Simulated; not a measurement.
# V_Ga-H1 in GaP (F-43m), charge 0, part 2 of 2

One charge state (0) of a complex in GaP (F-43m), run in a cell of 64 host atoms with 1 Ga taken out and 1 H put in.

Plane-wave PAW DFT, PBE; relaxation and single points of a defect supercell.

So far. Step 2 (Geometry, PBE): Neighbours of the added atoms: H64: P8 1.42, P31 2.88, P53 2.88 Å.

## Step 3: Single point

Level of this step: plane-wave PAW DFT, PBE; single point of a neutral defect supercell on the structure relaxed with PBE.

Defect states can disperse in a cell of this size, so the energy is taken again at a 2×2×2 shifted mesh, on the relaxed structure. This run also reports how far each state near the gap is spread.

The sampling is now a 2×2×2 shifted mesh.

File q0.point/input.yaml:

```yaml
crystal:
  checkpoint: "../q0.relax_smeared.run"
  host: checkpoint
basis:
  ecutwfc: 420
  xc_grid: 2
hamiltonian:
  xc: pbe
kpoints:
  mp_grid: { grid: [2, 2, 2], shift: [0.5, 0.5, 0.5] }
scf:
  occupations: { method: fermi_dirac, width: 0.01 }
  max_iter: 80
output:
  forces: true
  eigenvalues: true
  charged_corrections:
    epsilon: 10.63
    static_epsilon: 12.86
    defect_position: [0.5, 0.5, 0.5]
  eigenstates: { localisation: true }
  populations: true
  band_densities: [{ bands: [v1, v1] }, { bands: [c1, c1] }]
  write_density: true
  write_potential: true
  volumetric_format: npy
  elf: true
checkpoint:
  read: "../q0.relax_smeared.run"
  write: "../q0.point.run"
  compress: false
  write_wavefunctions: false
  write_every: 100000
```

Launch:

```bash
$ dft run input.yaml --threads 4 --pin off --max-ram 7536MiB --backend cpu --events-out ev --progress --plain --runs-dir out
```

Numbers of over 12 decimals in the logs are rounded to 6 here.

Log:

```text
[...]
crystal.checkpoint: the structure is that of <dir>, a `relax` run, at its step 5: its result, under pbe at a charge of 0 e; 64 atoms read, 0 with a starting moment; crystal.structure_sha256 for this input is
[...]
Crystal: 64 atoms, lattice volume = 1335.349 Å³
Basis set: ecut = 420 eV, 26001 PW (Γ), exchange–correlation on 150×150×150 points (8 copies of the dense FFT grid, shifted against one another)
Bands: 346, of which v1, the nominal top of the filled ones, is band 282 counted from 1 (281 counted from 0)
Symmetry: 1 space group operations
[...]
k-points: 4 of 8 (time reversal used)
[...]
Stability of the state it starts from, as read at its close in the unpolarized treatment: not read negative (Ritz values of 1 − χ₀K, real part plus size of imaginary part, from 1.0 to 1.1, by its mixing steps under no symmetry)
[...]
iter 1 solved again at ethr=4.75e-5 eV; its pass at ethr=3.10e-3 eV (dr2=2.68e-1 eV) is discarded
[...]
SCF iter  18: F=-141495.379932 eV  HF=-141495.379932 eV  |F-HF|=6.69e-8  |Δ(HF+E_count)|=   2.94e-9  Δρ=1.40e-6  dr2=8.04e-8  ethr=1.77e-11  ⟨swp⟩=9.2  Hψ=8151  notcnv=0
SCF 1 converged in 18 iterations: F = -141495.379932 eV  dr2 = 8.04e-8
[...]
SCF converged after 18 iterations
Free energy (F): -141495.379932 eV
[...]
Internal energy: -141495.367442 eV  (E = F + TS)
E sigma→0 (E₀):  -141495.373687 eV
Entropy (-TS):   -0.012490 eV (-0.195 meV/atom)
Fermi energy:    6.543898 eV
[...]
--- Forces (eV/Å), atoms counted from 1 ---
  atom   1  Ga     0.00881283     0.01171034    -0.00966800
  atom   2  Ga     0.02733353     0.01243931    -0.00952268
  [... 5 atoms left out ...]
  atom   8  P     -0.03708791    -0.03726111     0.03507869
  [... 18 atoms left out ...]
  atom  27  Ga    -0.02032935     0.02934683     0.07997901
  atom  28  Ga    -0.01940332    -0.07387950    -0.02932733
  [... 2 atoms left out ...]
  atom  31  P      0.10078406    -0.05048341     0.04360976
  [... 10 atoms left out ...]
  atom  42  Ga    -0.06894582     0.02938918     0.02046667
  [... 1 atom left out ...]
  atom  44  Ga     0.03046440    -0.06762544     0.02020714
  [... 1 atom left out ...]
  atom  46  P     -0.04946271    -0.05201094    -0.10220140
  [... 6 atoms left out ...]
  atom  53  P     -0.04943131     0.10056447     0.04541267
  [... 4 atoms left out ...]
  atom  58  Ga     0.03897424     0.03883915    -0.07229246
  [... 5 atoms left out ...]
  atom  64  H      0.09132171     0.09187305    -0.09105965
  max |Σ_I F_I| component: 3.77e-5 eV/Å
--- Band table (eV) ---
[...]
[... further k-points left out ...]
--- Löwdin populations: 64 sites ---
  site symbol       q [e]
     0     Ga     12.9457
     1     Ga     12.9452
  [... 5 atoms left out ...]
     7      P      4.8953
  [... 18 atoms left out ...]
    26     Ga     12.9529
    27     Ga     12.9527
  [... 2 atoms left out ...]
    30      P      5.0501
  [... 10 atoms left out ...]
    41     Ga     12.9529
  [... 1 atom left out ...]
    43     Ga     12.9529
  [... 1 atom left out ...]
    45      P      5.0482
  [... 6 atoms left out ...]
    52      P      5.0501
  [... 4 atoms left out ...]
    57     Ga     12.9502
  [... 5 atoms left out ...]
    63      H      0.9461
  spilling = 0.002913 (of n_electrons = 564.000000)
--- Band densities, each state counted as filled ---
  window                                       electrons  max residual (eV)  cut levels
  bands: [v1, v1]                               2.000000             1.3e-8           0
  bands: [c1, c1]                               2.000000             1.9e-8           0
```

Wall time 4.5 min (4 threads of Arm Neoverse V1, shared host); peak memory 4.7 GiB; 18 min of CPU time.

Under PBE at a 2×2×2 shifted mesh the largest force component on this structure is 0.10 eV/Å, so it isn't at rest in these settings.

States next to the filling edge at the first k-point, on the run's own zero (eigenstates.tsv). The participation number counts the atoms that a state is spread over, of 64; bands count from 0.

| spin | band | energy (eV) | occupation | participation | largest share on | share |
| --- | --- | --- | --- | --- | --- | --- |
| both | 277 | 5.703 | 2.00 | 36.8 | P22 | 0.07 |
| both | 278 | 5.864 | 2.00 | 45.5 | P24 | 0.04 |
| both | 279 | 6.114 | 2.00 | 37.8 | P53 | 0.08 |
| both | 280 | 6.114 | 2.00 | 37.8 | P46 | 0.07 |
| both | 281 | 6.558 | 0.40 | 12.6 | P53 | 0.18 |
| both | 282 | 6.560 | 0.34 | 12.5 | P46 | 0.24 |
| both | 283 | 8.261 | 0.00 | 61.6 | Ga1 | 0.02 |
| both | 284 | 8.487 | 0.00 | 58.2 | P8 | 0.03 |
| both | 285 | 8.507 | 0.00 | 61.5 | Ga3 | 0.03 |
| both | 286 | 8.507 | 0.00 | 61.5 | Ga4 | 0.02 |
| both | 287 | 8.815 | 0.00 | 58.6 | Ga1 | 0.03 |

Löwdin populations of the atoms near the centre, and their excess over far atoms of the same element, which can also hold differences between inequivalent host sites (the log counts sites from 0):

| atom | distance from the centre (Å) | electrons | excess |
| --- | --- | --- | --- |
| H64 | 1.14 | 0.946 | - |
| P31 | 2.29 | 5.050 | 0.053 |
| P46 | 2.29 | 5.048 | 0.051 |
| P53 | 2.29 | 5.050 | 0.053 |
| P8 | 2.56 | 4.895 | -0.102 |
| Ga42 | 3.84 | 12.953 | 0.007 |
| Ga44 | 3.84 | 12.953 | 0.007 |
| Ga27 | 3.84 | 12.953 | 0.007 |

Electrostatic potential energy in the ac plane at fractional y = 0.500, through the centre, with atoms of Ga within 0.45 Å of it. With pseudopotentials it is smooth inside the atoms' cores, unlike the true potential.

Ten even steps from '_' (-16 eV) to '@' (11 eV), each cell a mean:
```
____--##@@@@@@@@@@@@@@@@##--______..++%%@@@@@@@@@@@@@@%%++..__
::--**%%@@@@@@@@@@@@@@@@%%**--::::++##%%@@@@@@@@@@@@@@%%##++::
##%%%%%%@@@@@@@@@@@@@@@@%%%%%%##%%%%%%@@@@@@@@@@@@@@@@%%%%%%##
@@@@@@@@@@%%##****##%%%%@@@@@@@@@@@@@@@@%%%%****##%%%%@@@@@@@@
@@@@@@@@%%**--____::++%%@@@@@@@@@@@@@@@@##==..__..==%%@@@@@@@@
@@@@@@@@%%==________--##@@@@@@@@@@@@@@%%**..______..##%%@@@@@@
@@@@@@@@%%++________--##@@@@@@@@@@@@@@%%**..______::##@@@@@@@@
@@@@@@@@%%##==::::--##%%@@@@@@@@@@@@@@@@%%++::..::**%%@@@@@@@@
@@@@@@@@%%%%%%####%%%%@@@@@@@@@@@@@@@@@@%%%%####%%%%%%@@@@@@@@
++**%%%%@@@@@@@@@@@@@@@@@@@@@@@@@@@@@@@@@@@@@@@@@@@@@@@@%%##**
__..++%%@@@@@@@@@@@@@@@@@@@@@@@@@@@@@@@@@@@@@@@@@@@@@@%%##--__
____::##@@@@@@@@@@@@@@@@@@@@@@@@@@@@@@@@@@@@@@@@@@@@@@%%++____
____--##@@@@@@@@@@@@@@@@@@@@@@@@@@@@@@@@@@@@@@@@@@@@@@%%++..__
::--**%%@@@@@@@@@@@@@@@@@@%%%%@@@@@@@@@@@@@@@@@@@@@@@@%%##++::
##%%%%%%@@@@@@@@@@@@@@@@@@@@@@@@@@@@@@@@@@@@@@@@@@@@@@%%%%%%%%
@@@@@@@@%%%%##****##%%@@@@@@@@@@@@@@@@@@%%##**++**##%%@@@@@@@@
@@@@@@@@%%**::____::**%%@@@@@@@@@@@@@@@@##--______--##@@@@@@@@
@@@@@@@@%%--________==%%@@@@@@@@@@@@@@%%**________..**%%@@@@@@
@@@@@@@@%%==________==%%@@@@@@@@@@@@@@%%##::______::##@@@@@@@@
@@@@@@@@%%##--::::==##%%@@@@@@@@@@@@@@@@%%**--::--**%%@@@@@@@@
@@@@@@@@%%%%%%####%%%%@@@@@@@@@@@@@@@@%%%%%%%%%%%%%%@@@@@@@@@@
**##%%%%@@@@@@@@@@@@@@@@%%%%##****##%%%%@@@@@@@@@@@@@@@@%%##**
__..++%%@@@@@@@@@@@@@@@@%%++..____--**%%@@@@@@@@@@@@@@%%##--__
____::##@@@@@@@@@@@@@@@@##::________==%%@@@@@@@@@@@@@@%%++____
```
Columns run along a (11.0 Å; values clipped at the 3rd and 97th percentile), rows up along c (11.0 Å). Atoms in or near the plane, at fractional coordinates: Ga at (0.00, 0.00), Ga at (0.25, 0.25), Ga at (0.00, 0.50), Ga at (0.25, 0.75), Ga at (0.50, 0.00), Ga at (0.75, 0.25), Ga at (0.75, 0.75).

ELF in the ac plane at fractional y = 0.500, through the centre, with atoms of Ga within 0.45 Å of it. It is the smooth field of the valence electrons, not physical close to the nuclei.

Ten even steps from '0' (0.01) to '9' (0.77), each cell a mean:
```
0133310000133310023320000023320
2345531001356432235542101246532
3456653223567643356664322467753
1245664334676421134665333566531
0013443212453200012443212344210
0001331011332000001232010232100
0012432001332100002332001233100
0124653223466410025664323455320
2356764334788731157886433566642
3457643113689731258874212356643
1235421001355310135542000134432
1023210000001000011110000013320
0133310000013541012221000023320
2345531000137971137763101245542
3456653223345641158985323467653
1235664334553210147875333576531
0013543223442100013543212344310
0002331001332000001232010232100
0012431002332100001332101233100
0124653223554210023564323455320
2356764334666532246775433566642
3456643112466543346653211356643
1235421000244321234531000134432
1123200000023211013310000013320
```
Columns run along a (11.0 Å), rows up along c (11.0 Å). Atoms in or near the plane, at fractional coordinates: Ga at (0.00, 0.00), Ga at (0.25, 0.25), Ga at (0.00, 0.50), Ga at (0.25, 0.75), Ga at (0.50, 0.00), Ga at (0.75, 0.25), Ga at (0.75, 0.75).

Valence density in the ac plane at fractional y = 0.500, through the centre, with atoms of Ga within 0.45 Å of it. It is the smooth field of the valence electrons, not physical close to the nuclei.

Ten steps, logarithmic in the rise over the least value, from '_' (0 e/Å³) to '@' (34 e/Å³), each cell a mean:
```
%%++::..________________..::++%%##--..__________________..--##
::::..____________________..::::::....__________________....::
______________________________________________________________
____________..........____________________..........__________
__________..::====::..__________________....--==--....________
__________..==%%@@**::__________________..--%%@@##::..________
__________..==##%%++..__________________..--##%%**::..________
__________....::--::..__________________....::--::....________
____________________________________________....______________
......____________________________________________________....
++--....________________________________________________..::==
@@**::..________________________________________________..==%%
%%++::..________________________________________________..--##
::::..__________________________________________________....::
______________________________________________________________
____________........____________________............__________
__________..::====::..__________________..::==++==....________
__________..++@@@@==..__________________..--%%@@##::..________
__________..++%%%%==..__________________..::**##++::..________
__________..::--::....__________________....::::....__________
______________________________________________________________
......____________________............____________________....
++--..____________________..--++==::..__________________..::==
@@**::..________________..::**@@%%==..__________________..==%%
```
Columns run along a (11.0 Å), rows up along c (11.0 Å). Atoms in or near the plane, at fractional coordinates: Ga at (0.00, 0.00), Ga at (0.25, 0.25), Ga at (0.00, 0.50), Ga at (0.25, 0.75), Ga at (0.50, 0.00), Ga at (0.75, 0.25), Ga at (0.75, 0.75).

From the caveats of place-levels on the PBE run of this state at a 2×2×2 shifted mesh, each cut to its opening words:

- charge 0: its displacements don't fall off away from the defect: farther atoms stand 0.011 Å off the host's places

## Step 4: Results

```
charge                                                                 : 0
total moment                                                           : none, the run has no spin polarisation
energy gained in the first finished relaxation of this state as set up : 0.95 eV, from the start as set up
largest displacement from the places given at the start                : 0.20 Å
atoms nearest to the centre                                            : H 1.14, P 2.29, P 2.29, P 2.29, P 2.56, Ga 3.84, Ga 3.84, Ga 3.84, Ga 3.84, Ga 3.84, Ga 3.84, Ga 3.84, Ga 3.84, Ga 3.84 Å
states at the filling edge                                             : filled in part
```

What this shows: At charge 0 the cell relaxes by 0.95 eV from its start (a figure that depends in part on that start) in its first finished relaxation; after the last one (PBE) atoms stand up to 0.20 Å from the places given at the start. place-levels (PBE) holds charge 0 at 0 μB (lowest) and 2 μB (0.12 eV over the lowest), and puts (0/−2) at 0.37 eV above the valence top, with a gap of 1.58 eV. The energy fell by 0.948 eV from the randomly displaced start; against the sites as typed, H64 ends farthest off, by 0.20 Å, once the mean shift is taken out. Under PBE at a 2×2×2 shifted mesh, some levels at the filling edge are filled in part, under a smearing of 0.01 eV. Limits: PBE makes the gap too small and tends to spread out bound carriers; force components of up to 0.10 eV/Å remain in a run at the final settings.

[Logs are printed without paths, hosts, clocks, repeated set-up lines and the standing remarks that a program may print on its own settings, such as how far it seeks lower states.]

[Hosts, paths, dates, database ids (printed as entryN), source tags and the programs' standing remarks are cut or masked in the printed files.]

[A defect's name tells the site on which it was built; relaxed atoms can leave that site.]

[For some hosts the program warned that the k-mesh of the response run may be too coarse for force constants and the static dielectric constant; such warnings are not shown here.]
